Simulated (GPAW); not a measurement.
# CdBr2: G0W0 with GPAW, start to end, part 2 of 2

Wanted: ground state, empty states, screening and self-energy for CdBr2.

GPAW 26.7.0; LDA and many-body steps on it, plane waves. Known limits of the many-body steps: not at the basis limit; no spin-orbit coupling.

So far. Step 3 (Bands along the symmetry lines): The gap is 3.098 eV, as in the run before at this level. Step 4 (Empty states on the mesh, 9×9×1 mesh, 325 bands): On this mesh the gap is 3.098 eV.

The database entry behind the starting cell has ideal inner coordinates that were not refined, so it need not match the best structure at ambient conditions.

## 5. Screening and self-energy, 9×9×1 mesh, 146 bands, screening to 48 eV

G0W0 replaces the xc potential by the self-energy, built once from these orbitals. Only a window of levels is corrected, while the sums run over the empty bands that the input names.

This step: G0W0 on LDA, plane waves, PAW.

The input, run.py:

```python
import json
import numpy as np
from gpaw.mpi import world
from gpaw.response.g0w0 import G0W0

gw = G0W0('full.gpw',
    filename='gw',
    kpts=[0],
    bands=(11, 15),
    ecut=48,
    nbands=146,
    truncation='2D',
    integrate_gamma='sphere',
    q0_correction=True,
    frequencies={'type': 'nonlinear', 'domega0': 0.15, 'omega2': 15.0},
    eta=0.1,
    nblocksmax=True)
gw.calculate()
res = {mode: {k: v for k, v in r.items() if k != 'sigma_eskwn'}
       for mode, r in gw.all_results.items()}

if world.rank == 0:
    with open('result.json', 'w') as f:
        json.dump(res, f, default=lambda x: x.tolist())
```

The run is started by

```
> mpirun -n 4 gpaw python run.py
```

Numbers of over 12 decimals in the logs are rounded to 6 here.

Log:

```text
Using integrator: PointIntegrator
NonLinearFrequencyDescriptor(from 0.000 to 61.556 eV, 153 points)
Nonperiodic BCs:  [False False  True]
Using integrator: PointIntegrator
NonLinearFrequencyDescriptor(from 0.000 to 61.556 eV, 153 points)
Nonperiodic BCs:  [False False  True]
Applying analytical 2D correction to W:
    Evaluating Gamma point contribution to W on a 15x15x1 grid
  ___  _ _ _
 |   || | | |
 | | || | | |
 |__ ||_____|
 |___|

BZ k-points: Symmetries present (total): 6

  [... matrices ...]
81 k-points: 9 x 9 x 1 Monkhorst-Pack grid
12 k-points in the irreducible part of the Brillouin zone
       k-points in crystal coordinates                weights
   0:     0.00000000    0.00000000    0.00000000          1/81
   1:     0.11111111    0.00000000    0.00000000          6/81
   2:     0.22222222   -0.11111111    0.00000000          6/81
   3:     0.22222222    0.00000000    0.00000000          6/81
   4:     0.33333333   -0.11111111    0.00000000         12/81
   5:     0.33333333    0.00000000    0.00000000          6/81
   6:     0.33333333    0.33333333    0.00000000          2/81
   7:     0.44444444   -0.22222222    0.00000000          6/81
   8:     0.44444444   -0.11111111    0.00000000         12/81
   9:     0.44444444    0.00000000    0.00000000          6/81
          ...
  11:     0.44444444    0.44444444    0.00000000          6/81

Distributing spins, k-points and bands (1 x 1 x 4) over 1 process
Number of blocks: 4

Quasi particle states:
k-points (IBZ indices): [0]
Band range: (11, 15)
  [... matrices ...]
Computational parameters:
Plane wave cut-off: 48 eV
Number of bands: 146
Coulomb cutoff: 2D
Broadening: 0.1 eV

fxc modes: GW
Kernel: RPA
Using full-frequency real axis integration
Summing all q:

Calculating screened Coulomb potential
2D Coulomb truncation
NonLinearFrequencyDescriptor(from 0.000 to 61.556 eV, 153 points)
Removing empty qpoint cache files...

Calculating chi0 body with:
    Ground state adapter containing:
    Number of spins: 1
    Number of kpoints: 81
    Number of irreducible kpoints: 12
    Number of completely occupied states: 13
    Number of partially occupied states: 13
    Occupied states memory: 5.55419921875 M / cpu

    Linear response parametrization:
    q_c: [0.0, 0.0, 0.0]
    Number of frequency points: 153
    Planewave cutoff: 48.0
    Number of bands: 146
    Number of planewaves: 135
    Broadening (eta): 0.1
    comm.size: 4
    kncomm.size: 1
    blockcomm.size: 4

    Memory estimate of potentially large arrays:
        chi0_wGG: 10.636997 M / cpu
Integrating chi0 body.

Symmetries of q_c:
    Direct symmetries (Uq -> q): 6
    Indirect symmetries (TUq -> q): 6
In total 12 allowed symmetries.

  [... matrices ...]
12 groups of equivalent kpoints. 85.185185% reduction.

Integral kind: spectral function
Integrating chi0 head and wings.

Symmetries of q_c:
    Direct symmetries (Uq -> q): 6
    Indirect symmetries (TUq -> q): 6
In total 12 allowed symmetries.

  [... matrices ...]
12 groups of equivalent kpoints. 85.185185% reduction.

Integral kind: spectral function wings

Calculating chi0 body with:
    Ground state adapter containing:
    Number of spins: 1
    Number of kpoints: 81
    Number of irreducible kpoints: 12
    Number of completely occupied states: 13
    Number of partially occupied states: 13
    Occupied states memory: 5.55419921875 M / cpu

[... the further q-points ...]

Results:
f:      Occupation numbers
eps:     KS-eigenvalues [eV]
vxc:     KS vxc [eV]
exx:     Exact exchange [eV]
sigma:   Self-energies [eV]
dsigma:  Self-energy derivatives
Z:       Renormalization factors
qp:      QP-energies [eV]

k-point 0 (0): (0.000, 0.000, 0.000)                GW
band       f     eps     vxc     exx   sigma  dsigma       Z      qp
                                                                   GW
  11   1.000  -3.495 -18.238 -21.449   2.194  -0.282   0.780  -4.288
  12   1.000  -3.495 -18.238 -21.449   2.194  -0.282   0.780  -4.288
  13   0.000  -0.397 -13.804  -9.584  -2.280  -0.209   0.827   1.207
  14   0.000   1.595 -10.460  -5.941  -2.806  -0.201   0.832   3.020
```

Run time: 2.4 min. Hardware: 4 MPI ranks of Arm Neoverse V1, shared host; peak memory 2.2 GiB; 9.5 min of CPU time.

This step gave:

| Quantity | Value |
| --- | --- |
| G0W0 gap on the points computed | 5.495 eV |
| least direct G0W0 gap on the computed points | 5.495 eV |
| Z at the valence top | 0.7802 |
| Z at the conduction bottom | 0.8268 |
| starting gap on the mesh | 3.098 eV |
| k of the valence top | 0, 0, 0 |
| k of the conduction bottom | 0, 0, 0 |

The gap on the mesh goes from 3.10 eV to 5.50 eV, a correction of +2.40 eV.

Limits: finite bands, cutoff and mesh; no spin-orbit coupling. v1 is the top filled band, c1 the lowest empty one. Levels before and after the correction, in eV, zero at the valence-band top of each column:

|  | conduction bottom | valence top |
| --- | --- | --- |
| Kohn-Sham | 3.10 | 0.00 |
| G0W0 | 5.50 | 0.00 |

|  | level | energy (eV) |
| --- | --- | --- |
| Kohn-Sham | Γ v2-v1 | 0.000 |
| Kohn-Sham | Γ c1 | 3.098 |
| Kohn-Sham | Γ c2 | 5.089 |
| G0W0 | Γ v2-v1 | 0.000 |
| G0W0 | Γ c1 | 5.495 |
| G0W0 | Γ c2 | 7.309 |

## 6. Where the time went

Times are wall times on 4 MPI ranks of Arm Neoverse V1, shared host, good to a factor of about two.

| step | time | share | memory (GiB) |
| --- | --- | --- | --- |
| ground state | 7.3 s | 2 % | 0.73 |
| bands along the symmetry lines | 10 s | 3 % | 0.82 |
| empty states on the mesh | 3.5 min | 57 % | 6.7 |
| screening and self-energy | 2.4 min | 39 % | 2.2 |

## 7. Summary of results

* LDA gap: 3.10 eV, direct
* G0W0 gap on the mesh: 5.50 eV
* GW settings: 9×9×1 mesh, 146 bands, screening to 48 eV, full frequency, Hilbert transform
* known limits: not at the basis limit; no spin-orbit coupling

G0W0 moves the gap on the mesh from 3.10 eV to 5.50 eV (+2.40 eV), with Z of 0.78 and 0.83 at the edges. Only 1 of the mesh's irreducible points was corrected, so a valley elsewhere could overtake. Bands and cutoff are finite, so the gap is not at the basis limit. The miss can reach some tenths of an eV and take either sign; the mesh is an error of its own. These stock PAW sets were not made for GW; the filled d or f shell of Br lies in the frozen core, which bears on start and correction. In the G0W0 run levels were corrected at 1 k point alone, so a gap called «on the mesh» is the least over those, and an edge elsewhere would be missed. The many-body steps are scalar-relativistic: spin-orbit coupling is not in them.

[Paths, hosts, dates, memory and timing lines, banners, echoed tables and standing remarks are left out of the program output.]

[Logs are printed without paths, hosts, clocks, repeated set-up lines and the standing remarks that a program may print on its own settings, such as how far it seeks lower states.]

[Runs of the session that timed out or met a known fault of the program may be left out.]

[Hosts, paths, dates, database ids (printed as entryN), source tags and the programs' standing remarks are cut or masked in the printed files.]
